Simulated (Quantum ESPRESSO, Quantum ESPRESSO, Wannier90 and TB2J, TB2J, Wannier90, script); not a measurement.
# TB2J couplings of LiTiTe2 against self-consistent energies

Aim: exchange couplings of LiTiTe2 from a Wannier model, and a test of them on the energies of other orders.

Program: Quantum ESPRESSO, Wannier90 and TB2J. Level of theory: PBE, plane waves, collinear spins. Results are calculated unless marked as measured.

This is a report of a sequence of runs, with most program output left out.

**1. The structure**

Symmetry: P-3m1, No. 164, trigonal system. The conventional cell has a = 4.002 Å, b = 4.002 Å, c = 6.879 Å, α = 90.00°, β = 90.00°, γ = 120.00°. Nearest to Li lie 6 Te at 2.93 Å. Nearest to Ti lie 6 Te at 2.83 Å. Te has 3 Ti at 2.83 Å and 3 Li at 2.93 Å nearest. Farther neighbours and most contacts between anions are not listed.

The cell is taken from the Materials Project. The cell comes from a database of computed structures and need not be a phase that has been made.

**2. The magnetic state**

Isotropic couplings come from the two spin channels of a collinear state, so this run has no spin–orbit coupling. It also sets the energy scale for the windows.

Starting order: parallel moments.

File scf.in:

```
&control
  calculation = 'scf', prefix = 'w', outdir = './tmp', pseudo_dir = './pseudo'
/
&system
  ibrav = 0, nat = 4, ntyp = 3
  ecutwfc = 71
  occupations = 'smearing', smearing = 'fd', degauss = 0.003675
  nbnd = 32
  nspin = 2
  starting_magnetization(2) = 0.125
/
&electrons
  conv_thr = 1e-09, mixing_beta = 0.4, mixing_mode = 'plain', electron_maxstep = 100
/
CELL_PARAMETERS angstrom
 4.00214553 0.00000000 0.00000000
 -2.00107277 3.46595970 0.00000000
 0.00000000 0.00000000 6.87854798
ATOMIC_SPECIES
 Li 1.0 Li.upf
 Ti 1.0 Ti.upf
 Te 1.0 Te.upf
ATOMIC_POSITIONS crystal
 Li 0.00000000 0.00000000 0.50000000
 Ti 0.00000000 0.00000000 0.00000000
 Te 0.33333333 0.66666667 0.23863635
 Te 0.66666667 0.33333333 0.76136365
K_POINTS automatic
 6 6 3 0 0 0
```

Launch:

```bash
OMP_NUM_THREADS=1 mpirun -n 4 pw.x -nk 4 -in scf.in > scf.out
```

The job ended after 36 s (4 MPI ranks of Arm Neoverse V2, shared host; 2.4 min of CPU time).

Read from the output:

```yaml
fermi_energy: 9.591 eV
magnetization: 0.94 μB
absolute_magnetization: 1.18 μB
```

Spin moment in the sphere by atom:

```
atom  spin moment in the sphere (μB)
 Li1                           0.001
 Ti2                           0.825
 Te3                          -0.040
 Te4                          -0.040
```

The run ends ferromagnetic, in the typed pattern.

**3. States on the Wannier mesh**

This interface needs every point of a uniform mesh, without symmetry, and many empty states for the outer window.

File nscf.in:

```
&control
  calculation = 'nscf', prefix = 'w', outdir = './tmp', pseudo_dir = './pseudo', verbosity = 'low'
/
&system
  ibrav = 0, nat = 4, ntyp = 3
  ecutwfc = 71
  occupations = 'smearing', smearing = 'fd', degauss = 0.003675
  nbnd = 38
  nspin = 2
  starting_magnetization(2) = 0.125
  nosym = .true., noinv = .true.
/
&electrons
  conv_thr = 1e-09, mixing_beta = 0.4, mixing_mode = 'plain', electron_maxstep = 100, diago_full_acc = .true.
/
CELL_PARAMETERS angstrom
 4.00214553 0.00000000 0.00000000
 -2.00107277 3.46595970 0.00000000
 0.00000000 0.00000000 6.87854798
ATOMIC_SPECIES
 Li 1.0 Li.upf
 Ti 1.0 Ti.upf
 Te 1.0 Te.upf
ATOMIC_POSITIONS crystal
 Li 0.00000000 0.00000000 0.50000000
 Ti 0.00000000 0.00000000 0.00000000
 Te 0.33333333 0.66666667 0.23863635
 Te 0.66666667 0.33333333 0.76136365
K_POINTS crystal
48
 0.0000000000 0.0000000000 0.0000000000 0.02083333
 0.0000000000 0.0000000000 0.3333333333 0.02083333
 0.0000000000 0.0000000000 0.6666666667 0.02083333
 ... (the rest of the uniform mesh)
```

Launch:

```bash
OMP_NUM_THREADS=1 mpirun -n 4 pw.x -nk 4 -in nscf.in > nscf.out
```

Run time: 72 s. Hardware: 4 MPI ranks.

**4. The interface to Wannier90, spin up**

Overlaps and projections are written for Wannier90; the same call with spin_component = 'down' serves the other channel.

File pw2wan.in:

```
&inputpp
  outdir = './tmp', prefix = 'w', seedname = 'w_up'
  write_mmn = .true., write_amn = .true., spin_component = 'up'
/
```

Launch:

```bash
OMP_NUM_THREADS=1 mpirun -n 4 pw2wannier90.x -in pw2wan.in > pw2wannier90_up.out
```

Wall time 13 s (4 MPI ranks).

**5. A variant**

This run tests a mistake that is easy to make.

File w_up.win:

```
num_wann = 14
num_bands = 23
exclude_bands = 1-15
dis_win_max = 18.16
dis_froz_max = 15.67
dis_num_iter = 200
dis_conv_tol = 1e-7
dis_mix_ratio = 0.8
num_iter = 100
conv_tol = 1e-6
conv_window = 4
num_print_cycles = 50
guiding_centres = true
write_hr = true
write_xyz = true
begin projections
f=0.000000,0.000000,0.000000:s;d
f=0.333333,0.666667,0.238636:s;p
f=0.666667,0.333333,0.761364:s;p
end projections
begin unit_cell_cart
ang
 4.00214553 0.00000000 0.00000000
 -2.00107277 3.46595970 0.00000000
 0.00000000 0.00000000 6.87854798
end unit_cell_cart
begin atoms_frac
Li 0.00000000 0.00000000 0.50000000
Ti 0.00000000 0.00000000 0.00000000
Te 0.33333333 0.66666667 0.23863635
Te 0.66666667 0.33333333 0.76136365
end atoms_frac
mp_grid = 4 4 3
begin kpoints
 0.0000000000 0.0000000000 0.0000000000
 0.0000000000 0.0000000000 0.3333333333
 0.0000000000 0.0000000000 0.6666666667
 ... (the rest of the uniform mesh)
end kpoints
```

Launch:

```bash
OMP_NUM_THREADS=1 wannier90.x w_up > wannier90_bad.out
```

The run ended with an error.

The program's message: “dis_windows: More states in the frozen window than target WFs”

The fault put into the input: more frozen states than functions.

Every frozen state needs a function of its own, and at some k-point this window holds more states than there are functions. The top of the frozen window has to come down.

**6. Wannier90, spin up**

Wannier90 first disentangles the subspace, then fixes the gauge.

w_up.win, as its differences from that of step 5:

```diff
@@ -4,3 +4,3 @@
 dis_win_max = 18.16
-dis_froz_max = 15.67
+dis_froz_max = 12.59
 dis_num_iter = 200
```

Launch:

```bash
OMP_NUM_THREADS=1 mpirun -n 4 wannier90.x w_up > wannier90_up.out
```

Wannier90's subspace iteration was stopped at its cap, which is common practice; the check of the interpolation is the first test of the model.

Read from the output:

| Item | Value |
| --- | --- |
| gauge-invariant spread | 24.34 Å² |
| diagonal spread | 0.09191 Å² |
| off-diagonal spread | 5.456 Å² |
| total spread | 29.89 Å² |

Interpolated by postw90 (geninterp) along a path through the zone, the model misses the run's bands near the Fermi energy by 21 meV r.m.s. (179 meV at most).

**7. Wannier90, spin down**

w_dn.win is the same file as w_up.win; the overlaps are those of the other spin channel.

Launch:

```bash
OMP_NUM_THREADS=1 mpirun -n 4 wannier90.x w_dn > wannier90_dn.out
```

Wannier90's subspace iteration was stopped at its cap, which is common practice; the check of the interpolation is the first test of the model.

Read from the output:

```
gauge-invariant spread : 24.97 Å²
diagonal spread        : 0.08015 Å²
off-diagonal spread    : 6.137 Å²
total spread           : 31.19 Å²
```

Interpolated by postw90 (geninterp) along a path through the zone, the model misses the run's bands near the Fermi energy by 18 meV r.m.s. (109 meV at most).

**8. Couplings by TB2J, mesh 7×7×5**

TB2J builds Green's functions from the two spin models and rotates the on-site exchange splitting of each magnetic atom.

Launch:

```bash
OMP_NUM_THREADS=1 wann2J.py --posfile POSCAR --efermi 9.5914 --kmesh 7 7 5 --elements Ti --prefix_up w_up --prefix_down w_dn --emin -13.6 --nz 60 --rcut 8 --np 1 --output_path TB2J_results > tb2j.out
```

The first shells (meV; mean, least and largest); the sums below use all pairs:

```
 pair  distance (Å)  pairs    mean   least  largest
Ti-Ti         4.002      6    6.89    6.54     7.55
Ti-Ti         6.879      2   0.734   0.734    0.734
Ti-Ti         6.932      6  -0.507  -0.562   -0.447
```

A run on the coarser mesh 5×5×3 gave 6.71 meV for the first shell, close to this value; farther shells can move more.

**9. Order with parallel moments +**

Each order is converged on its own, with no rigid moments, to test what the couplings predict.

File order.in:

```
&control
  calculation = 'scf', prefix = 'w', outdir = './tmp', pseudo_dir = './pseudo'
/
&system
  ibrav = 0, nat = 4, ntyp = 3
  ecutwfc = 71
  occupations = 'smearing', smearing = 'fd', degauss = 0.003675
  nspin = 2
  starting_magnetization(2) = 0.125
/
&electrons
  conv_thr = 1e-07, mixing_beta = 0.25, mixing_mode = 'local-TF', electron_maxstep = 100
/
CELL_PARAMETERS angstrom
 4.00214553 0.00000000 0.00000000
 -2.00107277 3.46595970 0.00000000
 0.00000000 0.00000000 6.87854798
ATOMIC_SPECIES
 Li 1.0 Li.upf
 Ti 1.0 Ti.upf
 Te 1.0 Te.upf
ATOMIC_POSITIONS crystal
 Li 0.00000000 0.00000000 0.50000000
 Ti 0.00000000 0.00000000 0.00000000
 Te 0.33333333 0.66666667 0.23863635
 Te 0.66666667 0.33333333 0.76136365
K_POINTS automatic
 9 9 5 0 0 0
```

Launch:

```bash
OMP_NUM_THREADS=1 mpirun -n 4 pw.x -nk 4 -in order.in > order.out
```

Elapsed: 76 s, on 4 MPI ranks.

The typed signs were kept, and the largest moment is 0.83 μB.

**10. Order antiferro q=(0,1/2,0) +−**

The next order is run with the same settings on a mesh of roughly like spacing.

File order.in:

```
&control
  calculation = 'scf', prefix = 'w', outdir = './tmp', pseudo_dir = './pseudo'
/
&system
  ibrav = 0, nat = 8, ntyp = 4
  ecutwfc = 71
  occupations = 'smearing', smearing = 'fd', degauss = 0.003675
  nspin = 2
  starting_magnetization(2) = 0.125
  starting_magnetization(3) = -0.125
/
&electrons
  conv_thr = 1e-07, mixing_beta = 0.25, mixing_mode = 'local-TF', electron_maxstep = 100
/
CELL_PARAMETERS angstrom
 4.00214553 0.00000000 0.00000000
 -4.00214553 6.93191940 0.00000000
 0.00000000 0.00000000 6.87854798
ATOMIC_SPECIES
 Li 1.0 Li.upf
 Ti1 1.0 Ti.upf
 Ti2 1.0 Ti.upf
 Te 1.0 Te.upf
ATOMIC_POSITIONS crystal
 Li 0.00000000 0.00000000 0.50000000
 Li 0.00000000 0.50000000 0.50000000
 Ti1 0.00000000 0.00000000 0.00000000
 Ti2 0.00000000 0.50000000 0.00000000
 Te 0.33333333 0.33333334 0.23863635
 Te 0.33333333 0.83333333 0.23863635
 Te 0.66666667 0.16666666 0.76136365
 Te 0.66666667 0.66666667 0.76136365
K_POINTS automatic
 10 5 5 0 0 0
```

The job ended after 13 min (4 MPI ranks; 51 min of CPU time).

The typed signs were kept, and the largest moment is 0.57 μB.

**11. Prediction against energy**

With E = −Σ J e·e over ordered pairs, the couplings give each order's energy by summing J times the product of the signs. Wavevectors q are fractions of the reciprocal vectors of the primitive cell. Both columns are counted from the first order, in meV a magnetic atom.

```
                   order  largest moment (μB)  self-consistent  from the couplings
                 ferro +                 0.83              0.0                 0.0
antiferro q=(0,1/2,0) +−                 0.57             38.0                49.9
```

**12. Results**

```yaml
energy_of_antiferro_q_0_1_over_2_0_above_the_first_order: 38.0 meV self-consistent, 49.9 meV from the couplings
```

In words: For antiferro q=(0,1/2,0) +− the couplings predict 49.9 meV and the self-consistent runs give 38.0 meV, a ratio of 1.31. The moment changes from 0.83 to 0.57 μB, so the two orders aren't linked by a rigid rotation alone. Of the orders run, ferro + lies lowest. Bonds that symmetry makes equal differ by up to 13 % of the largest coupling, so the Wannier model or TB2J's handling of it breaks the symmetry, and the couplings are unreliable; the predicted energies can change with the choice among symmetry-equal directions of an order. The couplings reach to 8.0 Å, describe small rotations about one state, and rest on the on-site splitting alone; TB2J also has known faults with misplaced Wannier centres. Other orders than these were not tried. The cell comes from a database of computed structures and need not be a phase that has been made.

[Logs and program files are shortened in this print: banners, set-up blocks, solver, clock and traceback lines can be left out without a mark of their own.]

[Logs are printed without paths, hosts, clocks, repeated set-up lines and the standing remarks that a program may print on its own settings, such as how far it seeks lower states.]

[Hosts, paths, dates, database ids (printed as entryN), source tags and the programs' standing remarks are cut or masked in the printed files.]

[Where a cell is said to come from a database of computed structures, the database is the Materials Project.]

[Lattice constants of own cells that a recipe calls measured were typed without a cited source.]

[This study's Quantum ESPRESSO runs used version 7.5.]
